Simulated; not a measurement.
# PtSe2: convergence and level of theory in optics, part 2 of 2

How far do the settings move the optical read-outs of PtSe2?

DFT, PBE, plane-wave PAW, default files, scalar-relativistic, independent-particle optical response without local fields.

So far. Step 4 (Open boundary along the normal): The static polarisability stays at 8.54 Å, the least direct gap stays at 1.55 eV, the onset stays at 1.55 eV and the strongest peak stays at 6.35 eV, at 1.8 times the base run's time.

## (7) Spin-orbit coupling

Does spin-orbit coupling matter here? It needs spinor wave functions, so it costs several times more.

This step: DFT, PBE, plane-wave PAW, default files, with spin-orbit coupling, independent-particle optical response without local fields.

input.yaml

```yaml
crystal:
  lattice:
    - [3.7469690896, 0.0, 0.0]
    - [-1.8734845448, 3.2449704188, 0.0]
    - [0.0, 0.0, 17.62]
  atoms:
    - { symbol: Pt, position: [0.3333333333, 0.6666666667, 0.5] }
    - { symbol: Se, position: [0.0, 0.0, 0.5742718256] }
    - { symbol: Se, position: [0.6666666667, 0.3333333333, 0.4257281744] }
kpoints:
  mp_grid: { grid: [8, 8, 1] }
scf:
  occupations: { method: fixed }
hamiltonian:
  xc: pbe
  pseudopotentials: { kind: paw_fr }
magnetization:
  noncollinear: true
  spin_orbit: true
output:
  optics:
    e_range: [0, 10]
    de: 0.05
    sigma: 0.1
    nscf_kmesh: { grid: [15, 15, 1] }
    bands: { spectra_wanted_up_to: 10 }
```

Command:

```bash
$ dft run input.yaml --threads 4 --pin off --max-ram 8192MiB --backend cpu --events-out ev --progress --plain --runs-dir out
```

Numbers of over 12 decimals in the logs are rounded to 6 here.

Output:

```text
[...]
Crystal: 3 atoms, lattice volume = 214.238 Å³
Basis set: ecut = 420 eV, 4175 PW (Γ)
Bands: 60, of which v1, the nominal top of the filled ones, is band 50 counted from 1 (49 counted from 0)
[...]
k-points: 10 of 64
[...]
SCF 1 converged in 12 iterations: F = -23497.300005 eV  dr2 = 3.80e-12
[...]
SCF converged after 12 iterations
Magnetization: |M| = 0.0000 μB,  M = (+0.0000, +0.0000, +0.0000) μB
[...]
Free energy (F): -23497.300005 eV
[...]
Fermi energy:    -0.444000 eV
[...]
(head of the table of spectra)
# eps_inf(xx yy zz) = 6.970463 6.970463 3.641984
# eps_inf_bands = all
# eps_inf_summed_bands(xx yy zz) = 6.892836 6.892836 3.551475
# eps_inf_completed(xx yy zz) = 6.970463 6.970463 3.641984
# k_sum = mesh_cells
# eps2_relative_error = 0.0013
# eps_inf_relative_error = 0.0040
# f_sum_n_eff(xx yy zz) = 18.913744 18.913744 18.139890 of n_electrons = 50.000000
# f_sum_n_eff_momentum_only(xx yy zz) = 16.298907 16.298907 15.707248
# n_bands = 97
# n_bands_set_by = photon_energy
# valid_up_to_ev = 14.422022
# evaluated_top_ev = 116.100000
# all_electron_strengths = true
# band_completion = completed
# lanczos_steps = 11
# wanted_up_to_ev = 10.000000
# change_inside_cells = 0.0018 (estimated)
```

Elapsed: 3.7 min, on 4 threads of Arm Neoverse V2, shared host; peak memory 2.1 GiB.

Read-outs, printed or worked out from the files:

- static polarisability along x: 8.372 Å
- onset (0.5 % absorbance, or the direct gap if higher): 1.422 eV
- strongest absorbance peak: 6.302 eV
- peak absorbance: 16.71 %
- least direct gap on the mesh: 1.422 eV
- bands summed: 97
- spectra valid up to: 14.42 eV
- program's estimate of the k-sum error in Im epsilon: 0.13 %
- electrons in the f-sum: 18.91

The absorbance of the free sheet has structure finer than the step of the table below, so its rows give means over 0.5 eV, whole bins alone (the curve runs from 0 to 10 eV). Peaks (eV: height): base run 1.85: 20.0, 2.75: 16.2, 3.55: 11.9, 5.15: 7.79, 6.35: 20.9, 9.50: 7.83; spin-orbit coupling 1.75: 16.3, 3.60: 11.5, 5.05: 7.28, 6.30: 16.7, 9.40: 7.58.

The runs together. The absorbance of the free sheet by photon energy; means over each step:

| photon energy (eV) | base run (%) | spin-orbit coupling (%) |
| --- | --- | --- |
| 0.5 | 0 | 0 |
| 1.0 | 7.3e-5 | 0.0101 |
| 1.5 | 6.89 | 7.76 |
| 2.0 | 16.1 | 13.8 |
| 2.5 | 12.5 | 12.7 |
| 3.0 | 12.0 | 12.3 |
| 3.5 | 10.3 | 10.2 |
| 4.0 | 8.04 | 8.85 |
| 4.5 | 6.02 | 7.14 |
| 5.0 | 6.34 | 5.77 |
| 5.5 | 6.46 | 9.18 |
| 6.0 | 15.6 | 14.4 |
| 6.5 | 16.8 | 14.8 |
| 7.0 | 11.5 | 12.0 |
| 7.5 | 6.30 | 7.16 |
| 8.0 | 4.95 | 5.40 |
| 8.5 | 4.57 | 4.93 |
| 9.0 | 4.63 | 5.45 |
| 9.5 | 7.08 | 7.22 |

The static polarisability goes from 8.54 to 8.37 Å, the least direct gap goes from 1.55 to 1.42 eV, the onset goes from 1.55 to 1.42 eV and the strongest peak goes from 6.35 to 6.30 eV, at 10 times the base run's time.

## (8) Uniaxial strain, x +4.0 %

Deforming the cell changes overlaps and with them gaps and oscillator strengths.

This step: DFT, PBE, plane-wave PAW, default files, scalar-relativistic, independent-particle optical response without local fields.

input.yaml

```yaml
crystal:
  lattice:
    - [3.8968478532, 0.0, 0.0]
    - [-1.9484239266, 3.2449704188, 0.0]
    - [0.0, 0.0, 17.62]
  atoms:
    - { symbol: Pt, position: [0.3333333333, 0.6666666667, 0.5] }
    - { symbol: Se, position: [0.0, 0.0, 0.5742718256] }
    - { symbol: Se, position: [0.6666666667, 0.3333333333, 0.4257281744] }
kpoints:
  mp_grid: { grid: [8, 8, 1] }
scf:
  occupations: { method: fixed }
hamiltonian:
  xc: pbe
  pseudopotentials: { kind: paw }
output:
  optics:
    e_range: [0, 10]
    de: 0.05
    sigma: 0.1
    nscf_kmesh: { grid: [14, 14, 1] }
    bands: { spectra_wanted_up_to: 10 }
```

Output:

```text
[...]
Crystal: 3 atoms, lattice volume = 222.808 Å³
Basis set: ecut = 420 eV, 4359 PW (Γ)
Bands: 30, of which v1, the nominal top of the filled ones, is band 25 counted from 1 (24 counted from 0)
[...]
k-points: 21 of 64
[...]
SCF 1 converged in 9 iterations: F = -23462.297818 eV  dr2 = 9.68e-12
[...]
SCF converged after 9 iterations
Free energy (F): -23462.297818 eV
[...]
Fermi energy:    -0.818067 eV
[...]
(head of the table of spectra)
# eps_inf(xx yy zz) = 8.016194 6.961207 3.710333
# eps_inf_bands = all
# eps_inf_summed_bands(xx yy zz) = 7.939077 6.884157 3.621457
# eps_inf_completed(xx yy zz) = 8.016194 6.961207 3.710333
# k_sum = mesh_cells
# eps2_relative_error = 0.0014
# eps_inf_relative_error = 0.0040
# f_sum_n_eff(xx yy zz) = 18.675630 18.732269 17.938074 of n_electrons = 50.000000
# f_sum_n_eff_momentum_only(xx yy zz) = 16.140166 16.123109 15.557610
# n_bands = 49
# n_bands_set_by = photon_energy
# valid_up_to_ev = 14.270465
# evaluated_top_ev = 115.700000
# all_electron_strengths = true
# band_completion = completed
# lanczos_steps = 11
# wanted_up_to_ev = 10.000000
# change_inside_cells = 0.0023 (estimated)
```

Wall time 45 s (4 threads); peak memory 1.5 GiB.

Read-outs, printed or worked out from the files:

| Quantity | Value |
| --- | --- |
| static polarisability along x | 9.838 Å |
| onset (0.5 % absorbance, or the direct gap if higher) | 1.347 eV |
| strongest absorbance peak | 6.113 eV |
| peak absorbance | 20.13 % |
| least direct gap on the mesh | 1.347 eV |
| bands summed | 49 |
| spectra valid up to | 14.27 eV |
| program's estimate of the k-sum error in Im epsilon | 0.14 % |
| electrons in the f-sum | 18.68 |

The atoms keep their fractional positions in the strained cell; they aren't relaxed.

The static polarisability goes from 8.54 to 9.84 Å, the least direct gap goes from 1.55 to 1.35 eV, the onset goes from 1.55 to 1.35 eV and the strongest peak goes from 6.35 to 6.11 eV, at 2.1 times the base run's time.

## (9) Runs side by side

Missteps, static runs and runs along another axis are left out of this table.

Times are for 4 threads of Arm Neoverse V2, shared host. The runs compared:

| no. | run | strongest absorbance peak (eV) | static polarisability along x (Å) | onset (0.5 % absorbance, or the direct gap if higher) (eV) | time | memory (GiB) |
| --- | --- | --- | --- | --- | --- | --- |
| 1 | spectrum | 6.348 | 8.539 | 1.555 | 22 s | 1.1 |
| 2 | open boundary along the normal | 6.350 | 8.539 | 1.555 | 40 s | 1.2 |
| 3 | functional LDA | 1.759 | 9.094 | 1.484 | 23 s | 1.1 |
| 4 | spin-orbit coupling | 6.302 | 8.372 | 1.422 | 3.7 min | 2.1 |
| 5 | uniaxial strain, x +4.0 % | 6.113 | 9.838 | 1.347 | 45 s | 1.5 |

## (10) What came out

```
static polarisability along x                         : 8.54 Å
onset (0.5 % absorbance, or the direct gap if higher) : 1.55 eV
strongest absorbance peak                             : 6.35 eV
peak absorbance                                       : 20.9 %
```

In words: The static polarisability, missteps apart, moves most in “uniaxial strain, x +4.0 %” (+15 %), “functional LDA” (+7 %) and “spin-orbit coupling” (-2 %). It changes by under 1 % in “open boundary along the normal”. Lines 0.1 eV wide carry a tail of absorption under the direct gap, past the threshold already at 1.38 eV. Excitons and phonon-assisted transitions are missing, and so are local fields; PBE gaps are as a rule too small, which pulls the onset down and the polarisability up. In the base run ε includes the program's bounded estimate of what the bands above those summed add. Spin-orbit coupling is left out of the base run although heavy atoms are present. In the base run the cell is 17.6 Å high, and the in-plane polarisability is (ε − 1) times that height over 4π; a run in another cell uses its own height.

[Logs are printed without paths, hosts, clocks, repeated set-up lines and the standing remarks that a program may print on its own settings, such as how far it seeks lower states.]

[Hosts, paths, dates, database ids (printed as entryN), source tags and the programs' standing remarks are cut or masked in the printed files.]
